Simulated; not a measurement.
# From PBEsol to G0W0: MoS2 (layers cut from the bulk crystal)

Aim: the quasiparticle gap of MoS2 (layers cut from the bulk crystal), starting from PBEsol.

Main program and level: unnamed code; PBEsol, then G0W0 on it, plane waves, PAW.

### Step 1. Starting point

The cell holds 9 atoms: 6 S and 3 Mo. Its edges and angles: a = 3.160 Å, b = 3.160 Å, c = 58.000 Å, α = 90.0°, β = 90.0°, γ = 120.0°. It derives from MoS2. Regions: layer 1, 3 atoms (2 S and 1 Mo); layer 2, 3 atoms (2 S and 1 Mo); layer 3, 3 atoms (2 S and 1 Mo). Vacuum lies along c.

The start is a generated structure, not a measured one. In the band run's own cell and settings the largest force is 0.10 eV/Å. The default PAW set here is soft_2. Its files were made with PBE. The Coulomb interaction is cut off across the vacuum.

### Step 2. Relaxation

The structure is relaxed first.

This step: DFT, PBEsol-D3(BJ), plane waves, PAW.

Input file input.yaml:

```yaml
crystal:
  lattice:
    - [3.1599999999, 0.0, 0.0]
    - [-1.58, 2.7366402759, 0.0]
    - [0.0, 0.0, 58.0]
  atoms:
    - { symbol: S, position: [0.75000033, 0.24999967, 0.3674038771] }
    - { symbol: Mo, position: [0.08333367, 0.91666633, 0.3939125013] }
    - { symbol: S, position: [0.75000033, 0.24999967, 0.420527153] }
    - { symbol: S, position: [0.08333367, 0.91666633, 0.473438366] }
    - { symbol: Mo, position: [0.416667, 0.583333, 0.4999469823] }
    - { symbol: S, position: [0.08333367, 0.91666633, 0.526561634] }
    - { symbol: S, position: [0.416667, 0.583333, 0.579472847] }
    - { symbol: Mo, position: [0.75000033, 0.24999967, 0.6059814633] }
    - { symbol: S, position: [0.416667, 0.583333, 0.6325961229] }
  periodic: [true, true, false]
kpoints:
  mp_grid: { grid: [9, 9, 1] }
hamiltonian:
  xc: pbesol
  dispersion: d3bj
scf:
  occupations: { method: fermi_dirac, width: 0.02 }
relax:
  f_tol: 0.01
  max_steps: 100
  cell: {}
output:
  write_density: true
  write_potential: true
  elf: true
  volumetric_format: npy
```

Command:

```console
> dft run input.yaml --threads 3 --pin off --max-ram 92160MiB --backend cuda --events-out ev --progress --plain --runs-dir out --devices 1 --max-vram 13GiB
```

Numbers of over 12 decimals in the logs are rounded to 6 here.

The log of the run:

```text
GPUs: using 1 of 1 available (devices: 1).
Engine: dft, x86_64-unknown-linux-gnu
Pseudopotentials: kind: paw
Pseudopotential: S, paw, valence charge 6, recommended cutoff 420 eV (normal), S.paw
Pseudopotential: Mo, paw, valence charge 14, recommended cutoff 420 eV (normal), Mo.paw
Functional definition: PBEsol
  exchange = pbesol_x
  correlation = pbesol_c
device memory: the entry about to start is reckoned to put 4.8 GiB on a device that reports 42.7 GiB free (of which the cap on the GPU budget leaves the run 13.0 GiB)
GPU FFT provider: cuFFT
GPU libraries: cuBLAS 13.8.2, cuFFT 12.4.0, cuSOLVER 12.3.4
Crystal: 9 atoms, lattice volume = 501.571 Å³
Basis set: ecut = 420 eV, 9697 PW (Γ), exchange–correlation on 48×48×800 points (8 copies of the dense FFT grid, shifted against one another)
Bands: 48, of which v1, the nominal top of the filled ones, is band 39 counted from 1 (38 counted from 0)
Symmetry: 6 space group operations
Space group: P3m1 (ITA 156), of the structure as read, at distance tolerance 7.9e-5 Å
k-points: 12 of 81 (time reversal used)
Non-local potential: S, projectors of the file, l = 0: 2, l = 1: 2, l = 2: 2
Non-local potential: Mo, projectors of the file, l = 0: 3, l = 1: 2, l = 2: 2, l = 3: 1
PAW form: soft (Blöchl's): semilocal exchange-correlation on the pseudo side does not see the compensation charge
PAW frozen core: S, regenerated for the run's functional, and the local potential with it (the file was generated under x = pbe(κ = 0.804, μ = 0.219515), c = pbe(β = 0.066725))
PAW frozen core: Mo, regenerated for the run's functional, and the local potential with it (the file was generated under x = pbe(κ = 0.804, μ = 0.219515), c = pbe(β = 0.066725))
PAW one-centre angular grid: S, 110 points (default); XC on 64 Gauss nodes
PAW one-centre angular grid: Mo, 590 points (default); XC on 64 Gauss nodes
Initial density: superposition of atomic densities (neutral atoms: chi_scale 0, normalization atom), corrected by the library's trained network
Initial wavefunctions: pseudopotential atomic-orbital guess
GPU buffer pool allocated for 230400 grid points (all kernels)
GPU transforms: local potential and band sums: pruned to the plane-wave sphere, on 24×24×400
Functional: x = pbesol(κ = 0.804, μ = 0.123457), c = pbesol(β = 0.046)
SCF iter   1: F=—  HF=-20013.377618 eV  |F-HF|=—  |Δ(HF+E_count)|=         —  Δρ=3.99e-3  dr2=1.27e-1  ethr=1.77e-3  ⟨swp⟩=16.0  Hψ=4122  notcnv=0
preconditioner: auto → Resta (q_TF=auto, 2.001 Å⁻¹)  ε∞=3.4  [insulator: Δε(μ)=0.873 eV  Ē_g=7.826 eV  σ=0.020 eV  W_gap=1.00  n_scr=36 (ndim 8)  ℏωp=12.2 eV  f_vac=0.673  D(μ)=0.00/eV (n_scr^D=0)  ε∞_Penn≈3.4  vacuum switching on, ρ_ref=4.4e-3 e/Å³]
SCF iter   2: F=—  HF=-20013.385538 eV  |F-HF|=—  |Δ(HF+E_count)|=   7.92e-3  Δρ=2.52e-3  dr2=8.28e-2  ethr=1.63e-4  ⟨swp⟩=4.7  Hψ=1492  notcnv=0  defer=32
SCF iter   3: F=—  HF=-20013.379164 eV  |F-HF|=—  |Δ(HF+E_count)|=   6.37e-3  Δρ=1.47e-3  dr2=5.39e-3  ethr=1.06e-4  ⟨swp⟩=3.4  Hψ=946  notcnv=0  defer=32
SCF iter   4: F=—  HF=-20013.382887 eV  |F-HF|=—  |Δ(HF+E_count)|=   3.72e-3  Δρ=4.66e-4  dr2=1.68e-3  ethr=6.91e-6  ⟨swp⟩=3.1  Hψ=1346  notcnv=0  defer=32
SCF iter   5: F=—  HF=-20013.382805 eV  |F-HF|=—  |Δ(HF+E_count)|=   8.18e-5  Δρ=1.69e-4  dr2=2.26e-4  ethr=2.16e-6  ⟨swp⟩=2.7  Hψ=987  notcnv=0  defer=32
SCF iter   6: F=—  HF=-20013.382812 eV  |F-HF|=—  |Δ(HF+E_count)|=   6.38e-6  Δρ=7.27e-5  dr2=1.17e-4  ethr=2.90e-7  ⟨swp⟩=3.2  Hψ=1282  notcnv=0  defer=32
SCF iter   7: F=—  HF=-20013.382789 eV  |F-HF|=—  |Δ(HF+E_count)|=   2.27e-5  Δρ=4.63e-5  dr2=4.86e-5  ethr=1.50e-7  ⟨swp⟩=1.5  Hψ=646  notcnv=0  defer=32
SCF iter   8: F=—  HF=-20013.382818 eV  |F-HF|=—  |Δ(HF+E_count)|=   2.94e-5  Δρ=1.57e-5  dr2=3.77e-6  ethr=6.23e-8  ⟨swp⟩=3.2  Hψ=1059  notcnv=0  defer=32
SCF iter   9: F=—  HF=-20013.382818 eV  |F-HF|=—  |Δ(HF+E_count)|=   1.62e-9  Δρ=8.56e-6  dr2=2.49e-6  ethr=4.84e-9  ⟨swp⟩=3.1  Hψ=1099  notcnv=0  defer=32
SCF iter  10: F=—  HF=-20013.382818 eV  |F-HF|=—  |Δ(HF+E_count)|=   2.00e-7  Δρ=3.02e-6  dr2=2.48e-7  ethr=3.19e-9  ⟨swp⟩=2.9  Hψ=933  notcnv=0  defer=32
SCF iter  11: F=—  HF=-20013.382818 eV  |F-HF|=—  |Δ(HF+E_count)|=   4.10e-9  Δρ=2.04e-6  dr2=1.05e-7  ethr=1.28e-10  ⟨swp⟩=15.2  Hψ=6421  notcnv=0
SCF iter  12: F=-20013.382818 eV  HF=-20013.382818 eV  |F-HF|=2.70e-8  |Δ(HF+E_count)|=   8.43e-9  Δρ=1.18e-6  dr2=3.03e-8  ethr=1.28e-10  ⟨swp⟩=13.4  Hψ=4837  notcnv=0
SCF 1 converged in 12 iterations: F = -20013.382818 eV  dr2 = 3.03e-8
  greatest PAW one-centre occupation: 0.999 electrons in one spin orbital (limit 2), on the Mo atom at site 4 (counted from 0), in its partial waves of l = 0
relax step   1: F+E_penalty+E_count = -20013.38281825 eV  Δ(F+E_penalty+E_count) = +0.000e0 eV  max|allowed force component| = 2.971e-1 eV/Å  Δτ_max = 0.0000 Å  P = -6.976 N/m  Ω = 501.571 Å³  fix = [c, alpha, beta]  reactions: c -0.000 N/m  (12 SCF iters, dr2 threshold 1.00e-7 eV, accepted)
[...]
relax step   2: F+E_penalty+E_count = -20013.42007583 eV  Δ(F+E_penalty+E_count) = -3.726e-2 eV  max|allowed force component| = 4.602e-1 eV/Å  Δτ_max = 0.1933 Å  P = +5.218 N/m  Ω = 473.203 Å³  energy of the carried Pulay correction = +7.474e-4 eV  fix = [c, alpha, beta]  reactions: c +0.000 N/m  (10 SCF iters, dr2 threshold 9.00e-7 eV, accepted)
[...]
relax step   3: F+E_penalty+E_count = -20013.52504263 eV  Δ(F+E_penalty+E_count) = -1.050e-1 eV  max|allowed force component| = 8.009e-2 eV/Å  Δτ_max = 0.1946 Å  P = -0.205 N/m  Ω = 487.037 Å³  energy of the carried Pulay correction = +3.776e-4 eV  fix = [c, alpha, beta]  reactions: c -0.000 N/m  (11 SCF iters, dr2 threshold 9.00e-7 eV, accepted)
[...]
relax step   4: F+E_penalty+E_count = -20013.52752674 eV  Δ(F+E_penalty+E_count) = -2.484e-3 eV  max|allowed force component| = 9.825e-3 eV/Å  Δτ_max = 0.0406 Å  P = -0.019 N/m  Ω = 487.581 Å³  energy of the carried Pulay correction = +3.632e-4 eV  fix = [c, alpha, beta]  reactions: c -0.000 N/m  (9 SCF iters, dr2 threshold 4.01e-7 eV, accepted)
[...]
relax step   5: F+E_penalty+E_count = -20013.52781681 eV  Δ(F+E_penalty+E_count) = -2.901e-4 eV  max|allowed force component| = 1.446e-2 eV/Å  Δτ_max = 0.0251 Å  P = -0.027 N/m  Ω = 487.655 Å³  energy of the carried Pulay correction = +3.613e-4 eV  fix = [c, alpha, beta]  reactions: c -0.000 N/m  (15 SCF iters, accepted)
[...]
relax step   6: F+E_penalty+E_count = -20013.52784267 eV  Δ(F+E_penalty+E_count) = -2.585e-5 eV  max|allowed force component| = 5.918e-4 eV/Å  Δτ_max = 0.0035 Å  P = +0.006 N/m  Ω = 487.661 Å³  energy of the carried Pulay correction = +3.611e-4 eV  fix = [c, alpha, beta]  reactions: c +0.000 N/m  (9 SCF iters, dr2 threshold 1.31e-8 eV, accepted)
[...]
relax step   7: F+E_penalty+E_count = -20013.52748186 eV  Δ(F+E_penalty+E_count) = +3.608e-4 eV  max|allowed force component| = 6.498e-4 eV/Å  Δτ_max = 0.0000 Å  P = +0.006 N/m  Ω = 487.661 Å³  fix = [c, alpha, beta]  reactions: c +0.000 N/m  stress off target by 6.00e-3 N/m on what of the cell is left free  SCF on the basis re-selected at this cell (its energy is not comparable with the rows above)  (7 SCF iters)
basis re-selected at this cell: Δ(F+E_penalty+E_count) = +3.608e-4 eV, ΔP = +0.000 N/m vs the last step (what re-selecting the basis moved, of the pressure what is left beyond the Pulay correction that the steps carried, after the strain that the cell walked since its last selection, with what the two solves' SCF thresholds leave and, on support functions, any second-order correction that the steps lacked; it is no m [...]
SCF converged after 7 iterations
Free energy (F): -20013.527482 eV
Harris-Foulkes:  -20013.527482 eV  (|F-HF|=5.24e-10)
Internal energy: -20013.527482 eV  (E = F + TS)
E sigma→0 (E₀):  -20013.527482 eV
Fermi energy:    -4.685673 eV
--- Per-component energies (eV) ---
  E_band       = -1732.821076
  E_kinetic    = 1975.534519
  E_local      = -586035.174760  (includes V_loc(G=0)·N_el)
  E_nonlocal   = 604.821268
  E_hartree    = 291702.000163
  E_xc         = -1129.794215
  E_vxc        = -1217.382257  (∫ρ·V_xc dr)
  E_paw        = -12936.067659  (= ΣΔE_a)
  E_vpaw       = -464.619584  (= ΣTr[D̂ρ^β])
  E_aug_tail   = 0.000098  (compensation charges beyond the density's cutoff)
  E_ewald      = 285807.307399
  E_disp       = -3.153888  (pairwise vdW)
  E_core_change = 0.999594  (= ΣΔE_core)
  E_smearing   = -0.000000  (= −TS)
  E_closure    = 0.000000  (closes the sum)
  Σ components = -20013.527482   (vs F -20013.527482, Δ=0.00e0)
--- Forces (eV/Å), atoms counted from 1 ---
  atom   1  S     -0.00000000     0.00000000    -0.00064984
  atom   2  Mo     0.00000000    -0.00000000    -0.00011570
  atom   3  S      0.00000000    -0.00000000    -0.00019579
  atom   4  S     -0.00000000    -0.00000000    -0.00040724
  atom   5  Mo    -0.00000000    -0.00000000     0.00021853
  atom   6  S     -0.00000000    -0.00000000     0.00020204
  atom   7  S     -0.00000000    -0.00000000     0.00025117
  atom   8  Mo     0.00000000    -0.00000000     0.00039927
  atom   9  S     -0.00000000    -0.00000000     0.00029715
  max |Σ_I F_I| component: 4.27e-7 eV/Å
--- 2D stress c σ (N/m, compression-positive) ---
        0.005996      -0.000000      -0.000000
       -0.000000       0.005996       0.000000
       -0.000000       0.000000       0.000000
  P = ½ c Tr σ = 0.0060 N/m
--- Band table (eV; the first three rows and the last of 12) ---
  k-point 0: bands = [... 35 lower, -6.9159, -6.4016, -5.4347, -5.0709, -3.1766, -3.1766, -3.0618, -3.0618, ... 5 higher]
  k-point 1: bands = [... 35 lower, -6.6538, -6.3929, -5.6961, -5.4966, -3.3449, -3.3114, -3.2144, -3.1877, ... 5 higher]
  k-point 2: bands = [... 35 lower, -6.8643, -6.7178, -6.5322, -6.3893, -3.9788, -3.6757, -3.5870, -3.4009, ... 5 higher]
  k-point 11: bands = [... 35 lower, -7.9717, -6.0679, -5.9523, -5.8174, -4.1657, -4.0766, -3.9450, -3.1244, ... 5 higher]
--- Relaxed structure (6 steps of the walk, 6 accepted, 1 SCFs on fresh bases) ---
  F+E_penalty+E_count = -20013.52748186 eV   max|allowed force component| = 6.498e-4 eV/Å   (the final SCF, on the basis selected at the relaxed cell)
  cell:  # Å, volume = 487.6607 Å³
    - [3.115872, 2.846435708224032e-11, 0]
    - [-1.557936, 2.698424, 0]
    - [0, 0, 58.0]
  atoms:
    - { symbol: S, position: [0.750000, 0.250000, 0.373055] }
    - { symbol: Mo, position: [0.083333, 0.916667, 0.399997] }
    - { symbol: S, position: [0.750000, 0.250000, 0.426923] }
    - { symbol: S, position: [0.083333, 0.916667, 0.473102] }
    - { symbol: Mo, position: [0.416667, 0.583333, 0.499955] }
    - { symbol: S, position: [0.083333, 0.916667, 0.526877] }
    - { symbol: S, position: [0.416667, 0.583333, 0.573063] }
    - { symbol: Mo, position: [0.750000, 0.250000, 0.599950] }
    - { symbol: S, position: [0.416667, 0.583333, 0.626920] }
```

Wall time 28 s (1 × NVIDIA H100 80GB HBM3 (shared by 6 runs) with 3 threads of AMD EPYC 7R13 (Zen 3), shared host); peak memory 1.1 GiB.

The steps of the relaxation:

| step | energy less that of the first step (eV) | largest force component (eV/Å) | volume (Å³) |
| --- | --- | --- | --- |
| 1 | 0.0000 | 0.2971 | 501.57 |
| 2 | -0.0373 | 0.4602 | 473.20 |
| 3 | -0.1422 | 0.0801 | 487.04 |
| 4 | -0.1447 | 0.0098 | 487.58 |
| 5 | -0.1450 | 0.0145 | 487.66 |
| 6 | -0.1450 | 0.0006 | 487.66 |
| 7* | -0.1447 | 0.0006 | 487.66 |

Relaxation steps marked * repeat the geometry before them on a plane-wave basis chosen anew for their cell, so energy and pressure can jump there.

The run keeps the 6 symmetry operations that it works with, so distortions that break them were not tested.

| cell as run | before | after | change |
| --- | --- | --- | --- |
| a (Å) | 3.160 | 3.116 | -1.4 % |
| b (Å) | 3.160 | 3.116 | -1.4 % |

The atoms that moved most (Å, along periodic axes as changes of fractional coordinates times the final cell, across vacuum about the mean position):

| atom | dx | dy | dz | length |
| --- | --- | --- | --- | --- |
| S7 | 0.000 | 0.000 | -0.372 | 0.372 |
| S3 | 0.000 | 0.000 | 0.371 | 0.371 |
| Mo2 | 0.000 | 0.000 | 0.353 | 0.353 |
| Mo8 | 0.000 | 0.000 | -0.350 | 0.350 |
| S9 | 0.000 | 0.000 | -0.329 | 0.329 |
| S1 | 0.000 | 0.000 | 0.328 | 0.328 |
| S4 | 0.000 | 0.000 | -0.020 | 0.020 |
| S6 | 0.000 | 0.000 | 0.018 | 0.018 |

The program's warnings for this run: band table not solved further.

### Step 3. Bands along the symmetry lines

Levels along a band path and on the mesh show where this functional puts the band edges.

This step: DFT, PBEsol, plane waves, PAW.

The cell differs from the one that the last finished run ended in (c 58.000 → 52.600 Å).

Input file input.yaml:

```yaml
crystal:
  lattice:
    - [3.1158716118, 0.0, 0.0]
    - [-1.5579358059, 2.6984239707, 0.0]
    - [0.0, 0.0, 52.6]
  atoms:
    - { symbol: S, position: [0.75, 0.25, 0.3600360148] }
    - { symbol: Mo, position: [0.0833333333, 0.9166666667, 0.3897436905] }
    - { symbol: S, position: [0.75, 0.25, 0.4194346753] }
    - { symbol: S, position: [0.0833333333, 0.9166666667, 0.4703538471] }
    - { symbol: Mo, position: [0.4166666667, 0.5833333333, 0.4999636025] }
    - { symbol: S, position: [0.0833333333, 0.9166666667, 0.529649471] }
    - { symbol: S, position: [0.4166666667, 0.5833333333, 0.5805773126] }
    - { symbol: Mo, position: [0.75, 0.25, 0.6102250258] }
    - { symbol: S, position: [0.4166666667, 0.5833333333, 0.6399639852] }
  periodic: [true, true, false]
kpoints:
  mp_grid: { grid: [9, 9, 1] }
  band_path:
    path:
      - [0, 0, 0]
      - [0.5, 0, 0]
      - [0.3333333333333, 0.3333333333333, 0]
      - [0, 0, 0]
    npoints: 10
hamiltonian:
  xc: pbesol
scf:
  occupations: { method: fermi_dirac, width: 0.02 }
  n_extra_bands: 7
output:
  eigenvalues: true
  forces: true
  stress: true
  write_density: true
  write_potential: true
  elf: true
  volumetric_format: npy
```

The log of the run:

```text
[...]
GPUs: using 1 of 1 available (devices: 1).
[...]
GPU FFT provider: cuFFT
GPU libraries: cuBLAS 13.8.2, cuFFT 12.4.0, cuSOLVER 12.3.4
Crystal: 9 atoms, lattice volume = 442.258 Å³
Basis set: ecut = 420 eV, 8587 PW (Γ), exchange–correlation on 48×48×720 points (8 copies of the dense FFT grid, shifted against one another)
Bands: 46, of which v1, the nominal top of the filled ones, is band 39 counted from 1 (38 counted from 0)
Symmetry: 6 space group operations
[...]
k-points: 12 of 81 (time reversal used)
[...]
GPU buffer pool allocated for 207360 grid points (all kernels)
[...]
SCF iter   1: F=—  HF=-20010.371773 eV  |F-HF|=—  |Δ(HF+E_count)|=         —  Δρ=4.21e-3  dr2=1.96e-1  ethr=1.77e-3  ⟨swp⟩=11.8  Hψ=3556  notcnv=0
[...]
SCF iter  11: F=-20010.373592 eV  HF=-20010.373592 eV  |F-HF|=4.09e-9  |Δ(HF+E_count)|=   9.55e-9  Δρ=1.46e-6  dr2=2.65e-8  ethr=1.28e-10  ⟨swp⟩=24.7  Hψ=7659  notcnv=0
SCF 1 converged in 11 iterations: F = -20010.373592 eV  dr2 = 2.65e-8
[...]
NSCF: frozen V_eff on 31 k-points
SCF converged after 11 iterations
Free energy (F): -20010.373592 eV
[...]
Internal energy: -20010.373592 eV  (E = F + TS)
E sigma→0 (E₀):  -20010.373592 eV
Fermi energy:    -4.686088 eV
[...]
--- Forces (eV/Å), atoms counted from 1 ---
  atom   1  S      0.00000000     0.00000000    -0.07850344
  atom   2  Mo     0.00000000     0.00000000    -0.10201361
  atom   3  S      0.00000000     0.00000000    -0.03928581
  atom   4  S      0.00000000     0.00000000     0.01181688
  atom   5  Mo     0.00000000     0.00000000    -0.00065506
  atom   6  S      0.00000000     0.00000000    -0.01107967
  atom   7  S      0.00000000     0.00000000     0.04030050
  atom   8  Mo     0.00000000     0.00000000     0.10129685
  atom   9  S      0.00000000     0.00000000     0.07814540
  max |Σ_I F_I| component: 2.20e-5 eV/Å
--- 2D stress c σ (N/m, compression-positive) ---
        6.166253       0.000000       0.000000
        0.000000       6.166253       0.000000
        0.000000       0.000000       0.000000
  P = ½ c Tr σ = 6.1663 N/m
--- Band table (eV; the first three rows and the last of 12) ---
  k-point 0: bands = [... 35 lower, -6.9163, -6.4020, -5.4351, -5.0713, -3.1770, -3.1770, -3.0622, -3.0622, ... 3 higher]
  k-point 1: bands = [... 35 lower, -6.6542, -6.3933, -5.6965, -5.4970, -3.3453, -3.3118, -3.2149, -3.1881, ... 3 higher]
  k-point 2: bands = [... 35 lower, -6.8647, -6.7182, -6.5326, -6.3897, -3.9793, -3.6762, -3.5874, -3.4013, ... 3 higher]
  k-point 11: bands = [... 35 lower, -7.9722, -6.0684, -5.9527, -5.8178, -4.1661, -4.0770, -3.9455, -3.1248, ... 3 higher]
```

Wall time 12 s (1 × NVIDIA H100 80GB HBM3 (shared by 6 runs) with 3 threads); peak memory 1.1 GiB.

In the SCF lines HF is the Harris–Foulkes energy and dr2 the Hartree energy of the density residual, in eV; the loop may stop once dr2 is under the threshold and the program's other checks hold. Hψ counts applications of the Hamiltonian.

Numbers from this step:

| Quantity | Value |
| --- | --- |
| filled bands | 39 |
| gap | 0.7479 eV |
| valence top at | Γ |
| conduction bottom at | k = (0.167, 0.167, 0.000) |
| least direct gap | 1.652 eV |
| cell height | 52.60 Å |
| thickness between outer atoms | 14.72 Å |
| ionisation potential (top face) | 5.189 eV |
| electron affinity (top face) | 4.441 eV |

Over mesh and path the gap is 0.748 eV, from k = Γ to k = (0.167, 0.167, 0.000). The least direct gap found is 1.652 eV, at k = (0.333, 0.333, 0.000). On the 9×9×1 mesh alone the same run gives 0.821 eV, so that mesh misses an edge of PBEsol: 0.821 − 0.748 = +0.073 eV.

Electronic bands along the path, in eV, zero at the top of the highest nominally filled band:

| point | band 36 | band 37 | band 38 | band 39 | band 40 | band 41 | band 42 | band 43 |
| --- | --- | --- | --- | --- | --- | --- | --- | --- |
| Γ | -1.84 | -1.33 | -0.36 | 0.00 | 1.89 | 1.89 | 2.01 | 2.01 |
| halfway | -1.91 | -1.81 | -1.65 | -1.50 | 1.05 | 1.38 | 1.41 | 1.59 |
| M | -1.72 | -1.58 | -1.56 | -1.43 | 1.50 | 1.60 | 1.73 | 1.92 |
| halfway | -2.64 | -1.32 | -1.18 | -1.04 | 1.36 | 1.45 | 1.58 | 2.17 |
| K | -2.90 | -1.00 | -0.88 | -0.75 | 0.91 | 0.99 | 1.13 | 1.95 |
| halfway | -1.83 | -1.76 | -1.68 | -1.59 | 0.75 | 1.07 | 1.37 | 1.64 |
| Γ | -1.84 | -1.33 | -0.36 | 0.00 | 1.89 | 1.89 | 2.01 | 2.01 |

Valence density in the ca plane at fractional y = 0.250, with atoms of S and Mo within 0.2 Å of it. It is the smooth field of the valence electrons, not physical close to the nuclei.

Ten even steps from '0' (0.0 e/Å³) to '9' (1.1 e/Å³), each cell a mean:
```
00000000000000000269997323599984100111112111
00000000000000000398278423693496200000111111
00000000000000000389698423597795100001111111
00000000000000000147885323479863101122222222
00000000000000000012333454334321001344345434
00000000000000000001122586321100012466568755
00000000000000000001223465322210012455456645
00000000000000000124664333456531001233233323
```
Columns run along c (16.0 Å, from fractional 0.22 to 0.53 of the cell), rows up along a (3.1 Å). Atoms in or near the plane, at fractional coordinates: S at (0.36, 0.75), S at (0.42, 0.75).

Electrostatic potential energy in the ca plane at fractional y = 0.250, with atoms of S and Mo within 0.2 Å of it. With pseudopotentials it is smooth inside the atoms' cores, unlike the true potential.

Ten even steps from '0' (-43 eV) to '9' (0 eV), each cell a mean:
```
99999999999999999851005888730027999999988899
99999999999999999820203788601106999999999999
99999999999999999830004888610016999999999999
99999999999999999973237777752258999988888888
99999999999999999998887656788889999877765678
99999999999999999999987534689999998767753467
99999999999999999999887645788899998777764577
99999999999999999986567777775679999888877788
```
Columns run along c (16.0 Å, from fractional 0.22 to 0.53 of the cell; values clipped at the 3rd and 97th percentile), rows up along a (3.1 Å). Atoms in or near the plane, at fractional coordinates: S at (0.36, 0.75), S at (0.42, 0.75).

(Part 1 of 2 ends here.)

[Paths, hosts, dates, memory and timing lines, banners, echoed tables and standing remarks are left out of the program output.]

[Logs are printed without paths, hosts, clocks, repeated set-up lines and the standing remarks that a program may print on its own settings, such as how far it seeks lower states.]

[Runs of the session that timed out or met a known fault of the program may be left out.]

[Cells called generated may have been cut or substituted from an entry of the Crystallography Open Database or the Materials Project.]

[Hosts, paths, dates, database ids (printed as entryN), source tags and the programs' standing remarks are cut or masked in the printed files.]
